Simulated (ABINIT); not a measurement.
# A GW chain in ABINIT: Diamond (Fd-3m, 2 atoms a cell)

Aim: the G0W0 gap of Diamond (Fd-3m, 2 atoms a cell) on PBE, step by step.

Calculated with ABINIT 10.8.3; PBE and many-body steps on it, plane waves.

**The experiments to reproduce.**

- Gap 5.5 eV: band gap, experimental literature value; bulk crystal (quoted in “Fermi level pinning by defects can explain the large reported carbon 1s binding energy variations in diamond”, 2019, arxiv:1902.02958).

- Gap 5.47 eV: experimental band gap used as input; bulk crystal (quoted in “Enhanced Electron Emission Performance and Air‐Surface Stability in ScO‐Terminated Diamond for Thermionic Energy Converters”, 2024, pmc:11600692).

### 1. Set-up

The structure is cubic, space group Fd-3m (No. 227). Conventional cell: a = 3.567 Å, b = 3.567 Å, c = 3.567 Å, α = 90.00°, β = 90.00°, γ = 90.00°. Nearest to C lie 4 C at 1.54 Å.

The cell and positions come from the Crystallography Open Database and are kept as given unless a step says otherwise.

### 2. Ground state

This step: ABINIT 10.8.3; DFT, PBE, plane waves, norm-conserving pseudopotentials.

The ground-state density comes first.

run.abi reads:

```
acell 3*1.0 Angstrom
rprim 
  -0.000000000000 1.783370000000 1.783370000000
  1.783370000000 0.000000000000 1.783370000000
  1.783370000000 1.783370000000 0.000000000000
ntypat 1
znucl 6
natom 2
typat 1 1
xred 
  -0.000000000000 0.000000000000 -0.000000000000
  0.250000000000 0.250000000000 0.250000000000
pp_dirpath "pseudos"
pseudos "C.upf"
ecut 37
ngkpt 10 10 10
nshiftk 1
shiftk 0 0 0
kptopt 1
chksymbreak 0
nband 9
occopt 1
tolvrs 1e-10
nstep 60
prtwf 0
optforces 0
optstress 0
indata_prefix "in"
outdata_prefix "out"
tmpdata_prefix "tmp"
```

Run with:

```sh
$ OMP_NUM_THREADS=1 mpirun -n 8 abinit run.abi > log
```

Numbers of over 12 decimals in the logs are rounded to 6 here.

The program printed:

```text
.Version 10.8.3 of ABINIT. v10.8.2 released Aug 2026.

 Symmetries : space group Fd -3 m (#227); Bravais cF (face-center cubic)
================================================================================
 Values of the parameters that define the memory need of the present run
     intxc =       0    ionmov =       0      iscf =       7    lmnmax =       4
     lnmax =       4     mgfft =      30  mpssoang =       2    mqgrid =    3001
     natom =       2  nloc_mem =       1    nspden =       1   nspinor =       1
    nsppol =       1      nsym =      48    n1xccc =    2501    ntypat =       1
    occopt =       1   xclevel =       2
-    mband =           9        mffmem =           1         mkmem =           6
       mpw =         845          nfft =       27000          nkpt =          47
================================================================================
  Rough estimation (10% accuracy) of disk space for files :
================================================================================

--------------------------------------------------------------------------------
------------- Echo of variables that govern the present computation ------------
--------------------------------------------------------------------------------
 -outvars: echo values of preprocessed input variables --------
            acell      1.8897261259E+00  1.8897261259E+00  1.8897261259E+00 Bohr

      chksymbreak           0
             ecut      3.70000000E+01 Hartree
-          fftalg         312

              ixc     -101130
              kpt      0.00000000E+00  0.00000000E+00  0.00000000E+00
                       1.00000000E-01  0.00000000E+00  0.00000000E+00
                       2.00000000E-01  0.00000000E+00  0.00000000E+00
                       3.00000000E-01  0.00000000E+00  0.00000000E+00
                       4.00000000E-01  0.00000000E+00  0.00000000E+00
                       5.00000000E-01  0.00000000E+00  0.00000000E+00
                       1.00000000E-01  1.00000000E-01  0.00000000E+00
                       2.00000000E-01  1.00000000E-01  0.00000000E+00
                       3.00000000E-01  1.00000000E-01  0.00000000E+00
   [... 36 further rows ...]
                      -3.00000000E-01  4.00000000E-01  2.00000000E-01
                      -3.00000000E-01  5.00000000E-01  2.00000000E-01
         kptrlatt       10    0    0      0   10    0      0    0   10
          kptrlen      4.76601409E+01
P           mkmem           6
            natom           2
            nband           9
            ngfft          30      30      30
             nkpt          47
            nstep          60
             nsym          48
           ntypat           1
              occ      2.000000  2.000000  2.000000  2.000000  0.000000  0.000000
[...]
optforces           0
        optstress           0
            prtwf           0
            rprim     -0.0000000000E+00  1.7833700000E+00  1.7833700000E+00
[...]
spgroup         227

           tolvrs      1.00000000E-10

             xred      0.0000000000E+00  0.0000000000E+00  0.0000000000E+00
[...]
znucl        6.00000

================================================================================

 chkinp: Checking input parameters for consistency.

================================================================================
== DATASET  1 ==================================================================
-   mpi_nproc: 8, omp_nthreads: 1 (-1 if OMP is not activated)

--- !DatasetInfo
iteration_state: {dtset: 1, }
dimensions: {natom: 2, nkpt: 47, mband: 9, nsppol: 1, nspinor: 1, nspden: 1, mpw: 845, }
cutoff_energies: {ecut:  37.0, pawecutdg:  -1.0, }
electrons: {nelect:   8.00000000E+00, charge:   0.00000000E+00, occopt:   1.00000000E+00, tsmear:   1.00000000E-02, }

 Real(R)+Recip(G) space primitive vectors, cartesian coordinates (Bohr,Bohr^-1):
 R(1)=  0.0000000  3.3700809  3.3700809  G(1)= -0.1483644  0.1483644  0.1483644
 R(2)=  3.3700809  0.0000000  3.3700809  G(2)=  0.1483644 -0.1483644  0.1483644
 R(3)=  3.3700809  3.3700809  0.0000000  G(3)=  0.1483644  0.1483644 -0.1483644
 Unit cell volume ucvol=  7.6551017E+01 bohr^3
 Angles (23,13,12)=  6.00000000E+01  6.00000000E+01  6.00000000E+01 degrees

 getcut: wavevector=  0.0000  0.0000  0.0000  ngfft=  30  30  30
         ecut(hartree)=     37.000   => boxcut(ratio)=   2.30135

 getcut : COMMENT -
  Note that boxcut > 2.2 ; recall that boxcut=Gcut(box)/Gcut(sphere) = 2
  is sufficient for exact treatment of convolution.
  Such a large boxcut is a waste : you could raise ecut
  e.g. ecut=   48.989798 Hartrees makes boxcut=2

--- Pseudopotential description ------------------------------------------------
- C Generated using ONCVPSP code by D. R. Hamann
-  6.00000   4.00000  171031                  znucl, zion, pspdat
12 -101130 1 -1 1248                          pspcod,pspxc,lmax,lloc,mmax
     nproj     2     2
  pspatm : epsatm=    4.31346680
         --- l  ekb(1:nproj) -->
[...]
1   -4.199961   -0.877517
 pspatm: atomic psp has been read  and splines computed

   6.90154688E+01                                ecore*ucvol(ha*bohr**3)
--------------------------------------------------------------------------------

_setup2: Arith. and geom. avg. npw (full set) are     822.485     822.457

================================================================================

--- !BeginCycle
iteration_state: {dtset: 1, }
solver: {iscf: 7, nstep: 60, nline: 4, wfoptalg: 0, }
tolerances: {tolvrs: 1.00E-10, }

     iter   Etot(hartree)      deltaE(h)  residm     vres2
 ETOT  1  -12.022012644239    -1.202E+01 1.536E-01 4.594E+01
 ETOT  2  -12.037397158723    -1.538E-02 8.428E-03 1.506E-01
 ETOT  3  -12.037407731185    -1.057E-05 4.063E-03 4.423E-03
 ETOT  4  -12.037408007989    -2.768E-07 3.688E-03 5.608E-05
 ETOT  5  -12.037408010338    -2.349E-09 8.736E-04 9.324E-08
 ETOT  6  -12.037408010340    -2.016E-12 3.766E-04 3.376E-10
 ETOT  7  -12.037408010340     9.415E-14 1.630E-04 1.540E-12

 At SCF step    7       vres2   =  1.54E-12 < tolvrs=  1.00E-10 =>converged.

--- !ResultsGS
iteration_state: {dtset: 1, }
comment   : Summary of ground state results
lattice_vectors:
- [ -0.0000000,   3.3700809,   3.3700809, ]
- [  3.3700809,   0.0000000,   3.3700809, ]
- [  3.3700809,   3.3700809,   0.0000000, ]
lattice_lengths: [   4.76601,    4.76601,    4.76601, ]
lattice_angles: [ 60.000,  60.000,  60.000, ] # degrees, (23, 13, 12)
lattice_volume:   7.6551017E+01
convergence: {deltae:  9.415E-14, res2:  1.540E-12, residm:  1.630E-04, diffor:  0.000E+00, }
etotal    :  -1.20374080E+01
entropy   :   0.00000000E+00
fermie    :   3.78251972E-01
cartesian_stress_tensor: null
pressure_GPa: null
xred      :
- [  0.0000E+00,   0.0000E+00,   0.0000E+00,  C]
- [  2.5000E-01,   2.5000E-01,   2.5000E-01,  C]
cartesian_forces: null
force_length_stats: {min: null, max: null, mean: null, }

 Integrated electronic density in atomic spheres:
 ------------------------------------------------
 Atom  Sphere_radius  Integrated_density
    1        2.00000          4.70847033
    2        2.00000          4.67055731
================================================================================

 ----iterations are completed or convergence reached----

 Mean square residual over all n,k,spin=   13.101E-07; max=  16.296E-05
 reduced coordinates (array xred) for    2 atoms
       0.000000000000      0.000000000000      0.000000000000
       0.250000000000      0.250000000000      0.250000000000
 rms dE/dt=  0.0000E+00; max dE/dt=  0.0000E+00; dE/dt below (all hartree)
    1       0.000000000000      0.000000000000      0.000000000000
    2       0.000000000000      0.000000000000      0.000000000000

 cartesian coordinates (angstrom) at end:
    1      0.000000     0.000000     0.000000
    2      0.891685     0.891685     0.891685
 length scales=  1.889726125908  1.889726125908  1.889726125908 bohr
              =  1.000000000000  1.000000000000  1.000000000000 angstroms
 prteigrs : about to open file out_EIG
 Fermi (or HOMO) energy (hartree) =   0.37825   Average Vxc (hartree)=  -0.49368
 Eigenvalues (hartree) for nkpt=  47  k points:
 kpt#   1, nband=  9, wtk=  0.00100, kpt=  0.0000  0.0000  0.0000 (reduced coord)
  -0.41145    0.37825    0.37825    0.37825    0.58499    0.58499    0.58499    0.86809
   1.08739
 prteigrs : prtvol=0 or 1, do not print more k-points.

--- !EnergyTerms
iteration_state     : {dtset: 1, }
comment             : Components of total free energy in Hartree
kinetic             :  8.47301406351088E+00
hartree             :  9.65946945363360E-01
xc                  : -4.34005573698495E+00
Ewald energy        : -1.27873442426994E+01
psp_core            :  9.01561743076947E-01
local_psp           : -4.68416309048939E+00
non_local_psp       : -5.66367692117671E-01
total_energy        : -1.20374080103402E+01
total_energy_eV     : -3.27554558769834E+02
band_energy         :  3.84676948223962E-01

== END DATASET(S) ==============================================================
================================================================================

 -outvars: echo values of variables after computation  --------
           etotal     -1.2037408010E+01
            nband           9
             nkpt          47
          spgroup         227
 [... the other variables as echoed above ...]

 Calculation completed.
```

Run time: 3.1 s. Hardware: 8 MPI ranks of AMD EPYC 7R43, shared host; peak memory 0.49 GiB; 22 s of CPU time.

Numbers from this step:

```
total energy               : -327.5546 eV
gap                        : 4.229 eV
k of the valence top       : 0, 0, 0
k of the conduction bottom : 0.4, 0.4, 0
least direct gap           : 5.626 eV
```

The gap is indirect, with the least direct gap 1.40 eV higher.

(Part 1 of 3 ends here.)

[Paths, hosts, dates, memory and timing lines, banners, echoed tables and standing remarks are left out of the program output.]

[Logs are printed without paths, hosts, clocks, repeated set-up lines and the standing remarks that a program may print on its own settings, such as how far it seeks lower states.]

[Runs of the session that timed out or met a known fault of the program may be left out.]

[Hosts, paths, dates, database ids (printed as entryN), source tags and the programs' standing remarks are cut or masked in the printed files.]

[G0W0 gaps are taken among the corrected bands and points alone; a level outside them can change the order at an edge.]

[Where the unnamed code stands beside ABINIT at settings called matched, ABINIT's density can come from a denser mesh and the files from another edition; pairs whose starting gaps differed by over 0.03 eV were left out, so agreement reads better than it is.]
